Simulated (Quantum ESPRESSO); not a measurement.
# CaF2 (Fm-3m): thermal conductivity from displaced supercells, part 2 of 6

Wanted: κ(T) of CaF2 with its sensitivity to mesh, solver and scattering.

Measurements to reproduce:
- thermal conductivity 9.76 W/m/K near room temperature (given in “Predicting the lattice thermal conductivity of solids by solving the Boltzmann transport equation: AFLOW - AAPL an automated, accurate and efficient framework”, 2017, arXiv:1611.05481)

Quantum ESPRESSO 7.5; DFT LDA, scalar-relativistic, plane waves, GBRV ultrasoft pseudopotentials.

So far. Step 2 (A first coarse run): The start is under -6.4 GPa at this level and looks like an insulator or semiconductor on this mesh.

**3. Finding the static equilibrium**

Phonons are second derivatives about a minimum, so cell and atoms are relaxed first, inside the symmetry of the start.

relax.in

```
&CONTROL
  calculation   = 'vc-relax'
  prefix        = 'x'
  outdir        = './tmp'
  pseudo_dir    = './pseudo'
  tprnfor       = .true.
  tstress       = .true.
  forc_conv_thr = 2.0d-05
  etot_conv_thr = 1.0d-07
  nstep         = 40
/
&SYSTEM
  ibrav       = 0
  nat         = 3
  ntyp        = 2
  ecutwfc     = 45.0
  ecutrho     = 270.0
  occupations = 'fixed'
  nbnd        = 14
/
&ELECTRONS
  conv_thr         = 1.0d-11
  mixing_beta      = 0.7
  electron_maxstep = 100
/
&IONS
/
&CELL
  press_conv_thr = 0.1
/
ATOMIC_SPECIES
 Ca     40.0780  Ca.upf
 F      18.9984  F.upf
CELL_PARAMETERS angstrom
     0.000000000    2.731000000    2.731000000
     2.731000000    0.000000000    2.731000000
     2.731000000    2.731000000    0.000000000
ATOMIC_POSITIONS crystal
 Ca     0.000000000   0.000000000   0.000000000
 F      0.250000000   0.250000000   0.250000000
 F      0.750000000   0.750000000   0.750000000
K_POINTS automatic
 8 8 8 0 0 0
```

Started as:

```
> OMP_NUM_THREADS=1 mpirun -n 8 pw.x -nk 8 -in relax.in > relax.out
```

The log of the run:

```text
[banner, memory and clock lines left out]
Program PWSCF v.7.5

     Message from routine setup:
     using ibrav=0 with symmetry is DISCOURAGED, use correct ibrav instead

     G-vector sticks info

     bravais-lattice index     =            0
     lattice parameter (alat)  =       7.2985  a.u.
     unit-cell volume          =     274.9107 (a.u.)^3
     number of atoms/cell      =            3
     number of atomic types    =            2
     number of electrons       =        24.00
     number of Kohn-Sham states=           14
     kinetic-energy cutoff     =      45.0000  Ry
     charge density cutoff     =     270.0000  Ry
     scf convergence threshold =      1.0E-11
     mixing beta               =       0.7000
     number of iterations used =            8  plain     mixing
     energy convergence thresh.=      1.0E-07
     force convergence thresh. =      2.0E-05
     press convergence thresh. =      1.0E-01
     Exchange-correlation=  SLA  PZ   NOGX NOGC
                           (   1   1   0   0   0   0   0)
     nstep                     =           40

     celldm(1)=   7.298533  celldm(2)=   0.000000  celldm(3)=   0.000000
     celldm(4)=   0.000000  celldm(5)=   0.000000  celldm(6)=   0.000000

     crystal axes: (cart. coord. in units of alat)
               a(1) = (   0.000000   0.707107   0.707107 )
               a(2) = (   0.707107   0.000000   0.707107 )
               a(3) = (   0.707107   0.707107   0.000000 )

     reciprocal axes: (cart. coord. in units 2 pi/alat)
               b(1) = ( -0.707107  0.707107  0.707107 )
               b(2) = (  0.707107 -0.707107  0.707107 )
               b(3) = (  0.707107  0.707107 -0.707107 )

     PseudoPot. # 1 for Ca read from file:
     ./pseudo/Ca.upf
     Pseudo is Ultrasoft + core correction, Zval = 10.0
     Using radial grid of  845 points,  6 beta functions with:
                l(1) =   0
                l(2) =   0
                l(3) =   1
                l(4) =   1
                l(5) =   2
                l(6) =   2
     Q(r) pseudized with  8 coefficients,  rinner =    1.500   1.500   1.500
                                                       1.500   1.500

     PseudoPot. # 2 for F  read from file:
     ./pseudo/F.upf
     Pseudo is Ultrasoft, Zval =  7.0
     Using radial grid of  799 points,  4 beta functions with:
                l(1) =   0
                l(2) =   0
                l(3) =   1
                l(4) =   1
     Q(r) pseudized with  8 coefficients,  rinner =    0.950   0.950   0.950

     atomic species   valence    mass     pseudopotential
     Ca               10.00    40.07800     Ca( 1.00)
     F                 7.00    18.99840     F ( 1.00)

     48 Sym. Ops., with inversion, found

   Cartesian axes

     site n.     atom                  positions (alat units)
         1        Ca     tau(   1) = (   0.0000000   0.0000000   0.0000000  )
         2        F      tau(   2) = (   0.3535534   0.3535534   0.3535534  )
         3        F      tau(   3) = (   1.0606602   1.0606602   1.0606602  )

     number of k points=    29
                       cart. coord. in units 2pi/alat
        k(    1) = (   0.0000000   0.0000000   0.0000000), wk =   0.0039062
        k(    2) = (   0.0883883   0.0883883  -0.0883883), wk =   0.0312500
        k(    3) = (   0.1767767   0.1767767  -0.1767767), wk =   0.0312500
        k(    4) = (   0.2651650   0.2651650  -0.2651650), wk =   0.0312500
        k(    5) = (  -0.3535534  -0.3535534   0.3535534), wk =   0.0156250
        k(    6) = (   0.1767767   0.0000000   0.0000000), wk =   0.0234375
        k(    7) = (   0.2651650   0.0883883  -0.0883883), wk =   0.0937500
        k(    8) = (   0.3535534   0.1767767  -0.1767767), wk =   0.0937500
        k(    9) = (  -0.2651650  -0.4419417   0.4419417), wk =   0.0937500
        k(   10) = (  -0.1767767  -0.3535534   0.3535534), wk =   0.0937500
        k(   11) = (  -0.0883883  -0.2651650   0.2651650), wk =   0.0937500
        k(   12) = (   0.0000000  -0.1767767   0.1767767), wk =   0.0468750
        k(   13) = (   0.3535534   0.0000000   0.0000000), wk =   0.0234375
        k(   14) = (   0.4419417   0.0883883  -0.0883883), wk =   0.0937500
        k(   15) = (  -0.1767767  -0.5303301   0.5303301), wk =   0.0937500
        k(   16) = (  -0.0883883  -0.4419417   0.4419417), wk =   0.0937500
[...]
Dense  grid:    20539 G-vectors     FFT dimensions: (  40,  40,  40)

     Smooth grid:    11191 G-vectors     FFT dimensions: (  32,  32,  32)

     Check: negative core charge=   -0.000002

     Initial potential from superposition of free atoms

     starting charge      23.9953, renormalised to      24.0000
     Starting wfcs are   18 randomized atomic wfcs

     per-process dynamical memory:    23.5 Mb

     Self-consistent Calculation

     iteration #  1     ecut=    45.00 Ry     beta= 0.70
     Davidson diagonalization with overlap
     ethr =  1.00E-02,  avg # of iterations =  2.0

     total energy              =    -172.45014173 Ry
     estimated scf accuracy    <       0.30782047 Ry

     iteration #  2     ecut=    45.00 Ry     beta= 0.70
     Davidson diagonalization with overlap
     ethr =  1.28E-03,  avg # of iterations =  3.0

     total energy              =    -172.51589051 Ry
     estimated scf accuracy    <       0.36631854 Ry

     iteration #  3     ecut=    45.00 Ry     beta= 0.70
     Davidson diagonalization with overlap
     ethr =  1.28E-03,  avg # of iterations =  2.0

     total energy              =    -172.58824951 Ry
     estimated scf accuracy    <       0.00154855 Ry

     iteration #  4     ecut=    45.00 Ry     beta= 0.70
     Davidson diagonalization with overlap
     ethr =  6.45E-06,  avg # of iterations =  5.7

     total energy              =    -172.58931974 Ry
     estimated scf accuracy    <       0.00223909 Ry

     iteration #  5     ecut=    45.00 Ry     beta= 0.70
     Davidson diagonalization with overlap
     ethr =  6.45E-06,  avg # of iterations =  2.0

     total energy              =    -172.58969270 Ry
     estimated scf accuracy    <       0.00002427 Ry

     iteration #  6     ecut=    45.00 Ry     beta= 0.70
     Davidson diagonalization with overlap
     ethr =  1.01E-07,  avg # of iterations =  4.5

     total energy              =    -172.58970838 Ry
     estimated scf accuracy    <       0.00000468 Ry

     iteration #  7     ecut=    45.00 Ry     beta= 0.70
     Davidson diagonalization with overlap
     ethr =  1.95E-08,  avg # of iterations =  2.0

     total energy              =    -172.58970926 Ry
     estimated scf accuracy    <       0.00000007 Ry

[...]
./pseudo/F.upf
     Pseudo is Ultrasoft, Zval =  7.0
     Using radial grid of  799 points,  4 beta functions with:
                l(1) =   0
                l(2) =   0
                l(3) =   1
                l(4) =   1
     Q(r) pseudized with  8 coefficients,  rinner =    0.950   0.950   0.950

     atomic species   valence    mass     pseudopotential
     Ca               10.00    40.07800     Ca( 1.00)
     F                 7.00    18.99840     F ( 1.00)

     48 Sym. Ops., with inversion, found

   Cartesian axes

     site n.     atom                  positions (alat units)
         1        Ca     tau(   1) = (  -0.0000000   0.0000000   0.0000000  )
         2        F      tau(   2) = (   0.3447541   0.3447541   0.3447541  )
         3        F      tau(   3) = (   1.0342623   1.0342623   1.0342623  )

     number of k points=    29
                       cart. coord. in units 2pi/alat
[...]
k(   22) = (   0.3625773   0.1812886   0.0000000), wk =   0.0937500
        k(   23) = (  -0.2719330  -0.4532216   0.6345102), wk =   0.1875000
        k(   24) = (  -0.1812886  -0.3625773   0.5438659), wk =   0.0937500
        k(   25) = (  -0.1812886  -0.5438659   0.7251546), wk =   0.0937500
        k(   26) = (  -0.0906443  -0.4532216   0.6345102), wk =   0.1875000
        k(   27) = (  -0.0000000  -0.3625773   0.5438659), wk =   0.0937500
        k(   28) = (  -0.7251546   0.1812886  -0.0000000), wk =   0.0468750
        k(   29) = (  -0.7251546   0.3625773  -0.0000000), wk =   0.0234375

     Dense  grid:    19195 G-vectors     FFT dimensions: (  40,  40,  40)

     Smooth grid:    10417 G-vectors     FFT dimensions: (  32,  32,  32)

     Check: negative core charge=   -0.000002

     Initial potential from superposition of free atoms

     starting charge      23.9953, renormalised to      24.0000
     Starting wfcs are   18 randomized atomic wfcs

     per-process dynamical memory:    33.2 Mb

     Self-consistent Calculation

[...]
c_bands:  1 eigenvalues not converged
[...]
total energy              =    -172.59437204 Ry
[...]
iteration #  8     ecut=    45.00 Ry     beta= 0.70
     Davidson diagonalization with overlap
     ethr =  7.83E-10,  avg # of iterations =  3.9

     total energy              =    -172.59437212 Ry
     estimated scf accuracy    <          6.4E-09 Ry

     iteration #  9     ecut=    45.00 Ry     beta= 0.70
     Davidson diagonalization with overlap
     ethr =  2.65E-11,  avg # of iterations =  3.1

     total energy              =    -172.59437212 Ry
     estimated scf accuracy    <          1.8E-09 Ry

     iteration # 10     ecut=    45.00 Ry     beta= 0.70
     Davidson diagonalization with overlap
     ethr =  7.42E-12,  avg # of iterations =  1.8

     total energy              =    -172.59437212 Ry
     estimated scf accuracy    <          4.7E-10 Ry

     iteration # 11     ecut=    45.00 Ry     beta= 0.70
     Davidson diagonalization with overlap
     ethr =  1.95E-12,  avg # of iterations =  2.6

     total energy              =    -172.59437212 Ry
     estimated scf accuracy    <          1.4E-11 Ry

     iteration # 12     ecut=    45.00 Ry     beta= 0.70
     Davidson diagonalization with overlap
     ethr =  1.00E-13,  avg # of iterations =  1.8

     total energy              =    -172.59437212 Ry
     estimated scf accuracy    <          8.4E-12 Ry

     iteration # 13     ecut=    45.00 Ry     beta= 0.70
     Davidson diagonalization with overlap
     ethr =  1.00E-13,  avg # of iterations =  2.0

     total energy              =    -172.59437212 Ry
     estimated scf accuracy    <          4.8E-13 Ry

     iteration # 14     ecut=    45.00 Ry     beta= 0.70
     Davidson diagonalization with overlap
     ethr =  1.00E-13,  avg # of iterations =  1.0

     total energy              =    -172.59437212 Ry
     estimated scf accuracy    <          3.3E-13 Ry

     iteration # 15     ecut=    45.00 Ry     beta= 0.70
     Davidson diagonalization with overlap
     ethr =  1.00E-13,  avg # of iterations =  1.0

     End of self-consistent calculation

          k = 0.0000 0.0000 0.0000 (  1291 PWs)   bands (ev):

[...]
k = 0.0906 0.0906-0.0906 (  1303 PWs)   bands (ev):

[...]
k = 0.1813 0.1813-0.1813 (  1314 PWs)   bands (ev):

[...]
k = 0.2719 0.2719-0.2719 (  1299 PWs)   bands (ev):

[...]
k = 0.1813 0.0000-0.0000 (  1307 PWs)   bands (ev):

[...]
k = 0.2719 0.0906-0.0906 (  1315 PWs)   bands (ev):

[...]
k = 0.3626 0.1813-0.1813 (  1306 PWs)   bands (ev):

[...]
k = 0.3626 0.0000-0.0000 (  1299 PWs)   bands (ev):

[...]
k = 0.4532 0.0906-0.0906 (  1299 PWs)   bands (ev):

[...]
k = 0.5439-0.0000 0.0000 (  1298 PWs)   bands (ev):

[...]
k =-0.0906-0.6345 0.6345 (  1299 PWs)   bands (ev):

[...]
k =-0.0000-0.5439 0.5439 (  1296 PWs)   bands (ev):

[...]
k =-0.7252-0.0000 0.0000 (  1298 PWs)   bands (ev):

[...]
k = 0.3626 0.1813 0.0000 (  1307 PWs)   bands (ev):

   -31.4215 -16.2519 -15.4323 -12.7107 -12.6268 -12.2320   1.4805   1.7600
[...]
k =-0.2719-0.4532 0.6345 (  1299 PWs)   bands (ev):

   -31.4056 -16.2234 -15.6890 -12.7357 -12.5091 -12.1527   1.4977   1.6727
[...]
k =-0.1813-0.3626 0.5439 (  1286 PWs)   bands (ev):

   -31.3990 -16.1498 -15.8595 -12.7468 -12.4495 -12.1257   1.5033   1.5800
[...]
k =-0.1813-0.5439 0.7252 (  1289 PWs)   bands (ev):

   -31.3991 -16.3360 -15.6088 -12.7768 -12.6111 -11.9999   1.1271   1.6485
     1.9829   3.0874   3.2668   3.3884  12.1210  13.7803

          k =-0.0906-0.4532 0.6345 (  1294 PWs)   bands (ev):

   -31.3925 -16.2102 -15.8606 -12.7867 -12.4225 -12.0726   1.1095   1.5559
     2.2513   2.8156   3.3341   3.4963  12.1447  13.7233

          k =-0.0000-0.3626 0.5439 (  1296 PWs)   bands (ev):

   -31.3952 -16.0951 -15.9639 -12.7677 -12.2747 -12.2424   1.3072   1.4906
     2.4754   2.5079   3.2225   3.4805  12.2513  13.5830

          k =-0.7252 0.1813-0.0000 (  1298 PWs)   bands (ev):

   -31.3899 -16.3681 -15.6783 -12.8055 -12.6072 -11.9027   0.8109   1.7252
     2.1002   3.0618   3.3248   3.6604  11.9382  13.6821

          k =-0.7252 0.3626-0.0000 (  1316 PWs)   bands (ev):

   -31.3898 -16.0578 -16.0578 -12.8078 -12.2188 -12.2188   1.1793   1.3365
     2.5594   2.5594   3.3800   3.6010  12.1394  13.7245

     highest occupied, lowest unoccupied level (ev):     3.7048   11.0605

!    total energy              =    -172.59437212 Ry
     estimated scf accuracy    <          1.1E-15 Ry

     The total energy is the sum of the following terms:
     one-electron contribution =     -63.58616217 Ry
     hartree contribution      =      44.42204731 Ry
     xc contribution           =     -30.31414242 Ry
     ewald contribution        =    -123.11611484 Ry

     convergence has been achieved in  15 iterations

     Forces acting on atoms (cartesian axes, Ry/au):

     atom    1 type  1   force =     0.00000000   -0.00000000   -0.00000000
     atom    2 type  2   force =     0.00000000   -0.00000000    0.00000000
     atom    3 type  2   force =     0.00000000    0.00000000   -0.00000000

     Total force =     0.000000     Total SCF correction =     0.000000

     Computing stress (Cartesian axis) and pressure

          total   stress  (Ry/bohr**3)                   (kbar)     P=       -0.09
  -0.00000061   0.00000000  -0.00000000           -0.09        0.00       -0.00
   0.00000000  -0.00000061   0.00000000            0.00       -0.09        0.00
   0.00000000  -0.00000000  -0.00000061            0.00       -0.00       -0.09

     XML data file, charge density, pseudopotentials, collected wavefunctions
```

It took 7.5 s on 8 MPI ranks of Arm Neoverse V2, shared host; 60 s of CPU time.

Relaxation path:

```tsv
step	energy less that of the first step (eV)	largest force (eV/Å)	volume (Å³)
1	0.0000	0.0000	40.74
2	-0.0433	0.0000	39.41
3	-0.0634	0.0000	37.54
4	-0.0639	0.0000	37.79
5	-0.0639	0.0000	37.77
6	-0.0639	0.0000	37.77
7	-0.0634	0.0000	37.77
```

```tsv
conventional cell, symmetrised	before	after	change
a (Å)	5.462	5.326	-2.5 %
b (Å)	5.462	5.326	-2.5 %
c (Å)	5.462	5.326	-2.5 %
volume (Å³/atom)	13.58	12.59	-7.3 %
```

Final coordinates:

```
CELL_PARAMETERS angstrom
0.00000 2.66303 2.66303
2.66303 0.00000 2.66303
2.66303 2.66303 0.00000
ATOMIC_POSITIONS crystal
Ca 0.00000 0.00000 0.00000
F 0.25000 0.25000 0.25000
F 0.75000 0.75000 0.75000
```

This step gave:

| Item | Value |
| --- | --- |
| volume per atom | 12.59 Å³ |
| pressure | -0.009 GPa |
| gap on the k-mesh | 7.356 eV |

After the last step pw.x solved the final cell once more on a basis chosen for it, which moves the energy without moving the atoms.

(Continued in part 3 of 6.)

[Logs are printed without paths, hosts, clocks, repeated set-up lines and the standing remarks that a program may print on its own settings, such as how far it seeks lower states.]

[Hosts, paths, dates, database ids (printed as entryN), source tags and the programs' standing remarks are cut or masked in the printed files.]

[A step with changed settings may run another functional than the one named; its input shows which.]

[Of the runs on displaced cells, only some may be shown.]
